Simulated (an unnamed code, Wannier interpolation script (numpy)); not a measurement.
# Strain and the Hall conductivities of CdTe

How sensitive is the Hall response of CdTe to the lattice?

Main program and level: unnamed code; LDA, plane waves, spinors with spin–orbit coupling; Wannier interpolation.

This is a report of a sequence of runs, with most program output left out.

The database entry behind the starting cell differs from later determinations by our own check (an axis about 1.1 % short against later determinations), so it need not match the best structure at ambient conditions.

**1. The starting structure**

Symmetry: F-43m, No. 216, cubic system. The conventional cell has a = 6.410 Å, b = 6.410 Å, c = 6.410 Å, α = 90.00°, β = 90.00°, γ = 90.00°. Nearest to Cd lie 4 Te at 2.78 Å. Nearest to Te lie 4 Cd at 2.78 Å. Farther neighbours and most contacts between anions are not listed.

The cell is taken from the Crystallography Open Database. 

**2. The state with spin–orbit coupling, the unnamed code**

A spin Hall current needs spin–orbit coupling here, so the states are spinors from the start. The run fixes the density and the energy scale for the windows of the Wannier step. A path through the zone is solved too, as a test for the model.

input.yaml

```yaml
crystal:
  lattice:
    - [0.0, 3.205, 3.205]
    - [3.205, 0.0, 3.205]
    - [3.205, 3.205, 0.0]
  atoms:
    - { symbol: Cd, position: [0.0, 0.0, 0.0] }
    - { symbol: Te, position: [0.25, 0.25, 0.25] }
kpoints:
  mp_grid: { grid: [6, 6, 6] }
  band_path:
    path:
      - [0.0, 0.0, 0.0]
      - [-0.5, -0.5, 0.0]
      - [-0.375, -0.375, 0.25]
      - [-0.375, 0.0, 0.375]
      - [0.0, 0.0, 0.0]
      - [0.0, 0.0, 0.5]
    npoints: 15
scf:
  occupations: { method: fermi_dirac, width: 0.05 }
  n_extra_bands: 4
  max_iter: 120
hamiltonian:
  xc: lda
magnetization:
  noncollinear: true
  spin_orbit: true
output:
  write_bands: true
  eigenvalues: true
checkpoint:
  write: ck
```

Run with:

```console
dft run input.yaml --threads 4 --pin off --max-ram 9216MiB --backend cpu --events-out ev --progress --plain --runs-dir out
```

The job ended after 8.2 s (4 threads of AMD EPYC 7R13 (Zen 3), shared host; peak memory 0.63 GiB; 30 s of CPU time).

Read from the output:

| Property | Result |
| --- | --- |
| Fermi energy | 8.092 eV |
| gap, the smaller of mesh and path | 0.329 eV |

The run, held to time reversal, converged; its Fermi energy lies at 8.09 eV on this program's zero.

**3. Overlaps and projections**

Hall sums need up to millions of k-points, far too many to solve directly. Wannier functions carry the Hamiltonian from a coarse mesh to any point. States in the frozen window are kept exactly on the mesh, and the wide outer window gives the s and p orbitals states to project on.

Trial orbitals: Cd 5s, Cd 4d, Te 5s and Te 5p (20 spinor functions). The windows are counted from 8.07 eV, midway between the highest filled and the lowest empty state of the run before: outer to 10.0 eV above it, frozen to -0.2 eV.

input.yaml, the sections that differ from step 2:

```yaml
kpoints:
  mp_grid: { grid: [6, 6, 6] }
checkpoint:
  read: ck
output:
  wannier:
    kmesh: [4, 4, 4]
    projections:
      - { species: Cd, l: s, shell: 5 }
      - { species: Cd, l: d, shell: 4 }
      - { species: Te, l: s, shell: 5 }
      - { species: Te, l: p, shell: 5 }
    seedname: w
    disentanglement: { window: [-3.98, 18.07], frozen_window: [-3.98, 7.89] }
# crystal, scf, hamiltonian, magnetization: as in step 2
```

It took 7.4 s on 4 threads; peak memory 0.62 GiB.

The run wrote the overlaps, projections and energies for the next step.

**4. Interpolation on dense meshes**

The spin Berry curvature peaks sharply where spin–orbit coupling splits states near the Fermi energy, so the sum is repeated on finer meshes, and a temperature smooths the occupation step.

A script picks the subspace from the projections, lowers the spread by a short descent, and takes spin and orbital operators from the orthonormalised projections. Pairs of states closer than 0.02 eV are damped in the spin and orbital sums (the key broadening serves the optics alone). Meshes are rounded to multiples of the Wannier mesh, and the results are averaged over the point group, which imposes its zeros and equalities. The tops of the windows are set anew from the energies on the Wannier mesh. 

berry.in

```
seed = w
model = projections
fermi_energy = 8.07373
temperature = 100
threads = 4
meshes = 28 28 28  56 56 56  84 84 84
reduce_mesh = true
outer_window = -3.98 17.56
frozen_window = -3.98 8.14
subspace_iterations = 15
spread_steps = 150
start = atomic
broadening = 0.1
plane = -0.5 -0.5 -0.0  1 0 0  0 1 0
plane_points = 61
bands_file = bands.tsv
path = 0 0 0  -0.5 -0.5 0  -0.375 -0.375 0.25  -0.375 -0 0.375  0 0 0  0 0 0.5
check_window = 0.46
```

Run with:

```console
python berry.py berry.in
```

Elapsed: 16 s, on 4 threads; peak memory 0.18 GiB.

The model misses the run's bands near the Fermi energy by more than 50 meV r.m.s. or 400 meV, so its sums are not taken as properties.

Read from the output:

```yaml
least_singular_value_of_the_projections: 0.4946
miss_along_the_path_near_the_fermi_energy_r_m_s: 0.1029 eV
miss_along_the_path_near_the_fermi_energy_largest: 0.3294 eV
```

**5. Self-consistent run, the unnamed code**

The cell is changed (axial strain -0.040, counted from the unstrained cell), and the chain is run anew.

The cell differs from the one that the last finished run ended in (a 4.533 → 4.491 Å, b 4.533 → 4.626 Å, c 4.533 → 4.491 Å, α 60.0 → 59.0°, β 60.0 → 62.0°, γ 60.0 → 59.0°).

input.yaml, the sections that differ from step 3:

```yaml
crystal:
  lattice:
    - [0.0, 3.0768, 3.27108943]
    - [3.27108943, 0.0, 3.27108943]
    - [3.27108943, 3.0768, 0.0]
  atoms:
    - { symbol: Cd, position: [0.0, 0.0, 0.0] }
    - { symbol: Te, position: [0.25, 0.25, 0.25] }
kpoints:
  mp_grid: { grid: [6, 6, 6] }
  band_path:
    path:
      - [0.0, 0.0, 0.0]
      - [0.5, 0.5, 0.0]
      - [0.25, 0.5, -0.25]
      - [0.0, 0.5, 0.0]
      - [0.0, 0.0, 0.0]
      - [-0.5, 0.0, -0.5]
    npoints: 15
output:
  write_bands: true
  eigenvalues: true
checkpoint:
  write: ck
# scf, hamiltonian, magnetization: as in step 3
```

Run with:

```console
dft run input.yaml --threads 4 --pin off --max-ram 9216MiB --backend cpu --events-out ev --progress --plain --runs-dir out
```

It took 9.1 s on 4 threads; peak memory 0.69 GiB.

Numbers from this step:

| Item | Value |
| --- | --- |
| Fermi energy | 8.100 eV |
| gap, the smaller of mesh and path | 0.251 eV |

The run, held to time reversal, converged; its Fermi energy lies at 8.10 eV on this program's zero.

**6. Wannier functions**

The Wannier step is made anew for this run.

Trial orbitals: Cd 5s, Cd 4d, Te 5s and Te 5p (20 spinor functions). The windows are counted from the Fermi energy of the run before: outer to 10.0 eV above it, frozen to -0.2 eV.

input.yaml, the sections that differ from step 5:

```yaml
kpoints:
  mp_grid: { grid: [6, 6, 6] }
checkpoint:
  read: ck
output:
  wannier:
    kmesh: [4, 4, 4]
    projections:
      - { species: Cd, l: s, shell: 5 }
      - { species: Cd, l: d, shell: 4 }
      - { species: Te, l: s, shell: 5 }
      - { species: Te, l: p, shell: 5 }
    seedname: w
    disentanglement: { window: [-3.97, 18.1], frozen_window: [-3.97, 7.87] }
# crystal, scf, hamiltonian, magnetization: as in step 5
```

Run time: 11 s. Hardware: 4 threads; peak memory 0.67 GiB.

The run wrote the overlaps, projections and energies for the next step.

**7. Sums over the zone**

The script again builds its own model from the overlaps and sums it.

berry.in

```
seed = w
model = projections
fermi_energy = 8.09789
temperature = 100
threads = 4
meshes = 28 28 28  56 56 56  84 84 84
reduce_mesh = true
outer_window = -3.97 17.47
frozen_window = -3.97 8.12
subspace_iterations = 15
spread_steps = 150
start = atomic
broadening = 0.05
plane = -0.0 -0.5 -0.5  0 1 0  0 0 1
plane_points = 61
bands_file = bands.tsv
path = 0 0 0  0.5 0.5 -0  0.25 0.5 -0.25  0 0.5 0  0 0 0  -0.5 0 -0.5
check_window = 0.43
```

Run with:

```console
python berry.py berry.in
```

Elapsed: 23 s, on 4 threads; peak memory 0.22 GiB; 79 s of CPU time.

The model misses the run's bands near the Fermi energy by more than 50 meV r.m.s. or 400 meV, so its sums are not taken as properties.

Numbers from this step:

```yaml
least_singular_value_of_the_projections: 0.4922
miss_along_the_path_near_the_fermi_energy_r_m_s: 0.08950 eV
miss_along_the_path_near_the_fermi_energy_largest: 0.2668 eV
```

**8. SCF on spinors, the unnamed code**

The cell is changed (volume strain -0.030, counted from the unstrained cell), and the chain is run anew.

The cell differs from the one that the last finished run ended in (b 4.626 → 4.487 Å, α 59.0 → 60.0°, β 62.0 → 60.0°, γ 59.0 → 60.0°; other edges change by under 0.2 %).

input.yaml, the sections that differ from step 6:

```yaml
crystal:
  lattice:
    - [0.0, 3.17262405, 3.17262405]
    - [3.17262405, 0.0, 3.17262405]
    - [3.17262405, 3.17262405, 0.0]
  atoms:
    - { symbol: Cd, position: [0.0, 0.0, 0.0] }
    - { symbol: Te, position: [0.25, 0.25, 0.25] }
kpoints:
  mp_grid: { grid: [6, 6, 6] }
  band_path:
    path:
      - [0.0, 0.0, 0.0]
      - [-0.5, -0.5, 0.0]
      - [-0.375, -0.375, 0.25]
      - [-0.375, 0.0, 0.375]
      - [0.0, 0.0, 0.0]
      - [0.0, 0.0, 0.5]
    npoints: 15
output:
  write_bands: true
  eigenvalues: true
checkpoint:
  write: ck
# scf, hamiltonian, magnetization: as in step 6
```

Run with:

```console
dft run input.yaml --threads 4 --pin off --max-ram 9216MiB --backend cpu --events-out ev --progress --plain --runs-dir out
```

Elapsed: 7.4 s, on 4 threads; peak memory 0.63 GiB; 27 s of CPU time.

Read from the output:

```
Fermi energy                      : 8.596 eV
gap, the smaller of mesh and path : 0.42 eV
```

The run, held to time reversal, converged; its Fermi energy lies at 8.60 eV on this program's zero.

**9. Wannier functions**

Trial orbitals: Cd 5s, Cd 4d, Te 5s and Te 5p (20 spinor functions). The windows are counted from 8.58 eV, midway between the highest filled and the lowest empty state of the run before: outer to 10.0 eV above it, frozen to -0.1 eV.

input.yaml, the sections that differ from step 8:

```yaml
kpoints:
  mp_grid: { grid: [6, 6, 6] }
checkpoint:
  read: ck
output:
  wannier:
    kmesh: [4, 4, 4]
    projections:
      - { species: Cd, l: s, shell: 5 }
      - { species: Cd, l: d, shell: 4 }
      - { species: Te, l: s, shell: 5 }
      - { species: Te, l: p, shell: 5 }
    seedname: w
    disentanglement: { window: [-3.71, 18.58], frozen_window: [-3.71, 8.44] }
# crystal, scf, hamiltonian, magnetization: as in step 8
```

Elapsed: 7 s, on 4 threads; peak memory 0.61 GiB.

The run wrote the overlaps, projections and energies for the next step.

**10. Sums over the zone**

berry.in

```
seed = w
model = projections
fermi_energy = 8.57842
temperature = 100
threads = 4
meshes = 28 28 28  56 56 56  84 84 84
reduce_mesh = true
outer_window = -3.71 18.02
frozen_window = -3.71 8.69
subspace_iterations = 15
spread_steps = 150
start = atomic
broadening = 0.2
plane = -0.5 -0.0 -0.5  1 0 0  0 0 1
plane_points = 61
bands_file = bands.tsv
path = 0 0 0  -0.5 -0.5 0  -0.375 -0.375 0.25  -0.375 -0 0.375  0 0 0  -0 -0 0.5
check_window = 0.51
```

Run with:

```console
python berry.py berry.in
```

The job ended after 16 s (4 threads; peak memory 0.18 GiB).

The model misses the run's bands near the Fermi energy by more than 50 meV r.m.s. or 400 meV, so its sums are not taken as properties.

Numbers from this step:

```
least singular value of the projections            : 0.4829
miss along the path near the Fermi energy, r.m.s.  : 0.1119 eV
miss along the path near the Fermi energy, largest : 0.3503 eV
```

**11. What came out**

* comparison: none obtained

Fewer than two runs gave values that stand (unstrained: the model missed its limits, axial strain -0.040: the model missed its limits and volume strain -0.030: the model missed its limits), so the series gives no comparison.

[Logs and program files are shortened in this print: banners, set-up blocks, solver, clock and traceback lines can be left out without a mark of their own.]

[Logs are printed without paths, hosts, clocks, repeated set-up lines and the standing remarks that a program may print on its own settings, such as how far it seeks lower states.]

[Hosts, paths, dates, database ids (printed as entryN), source tags and the programs' standing remarks are cut or masked in the printed files.]

[Where a cell is said to come from a database of computed structures, the database is the Materials Project.]

[Lattice constants of own cells that a recipe calls measured were typed without a cited source.]
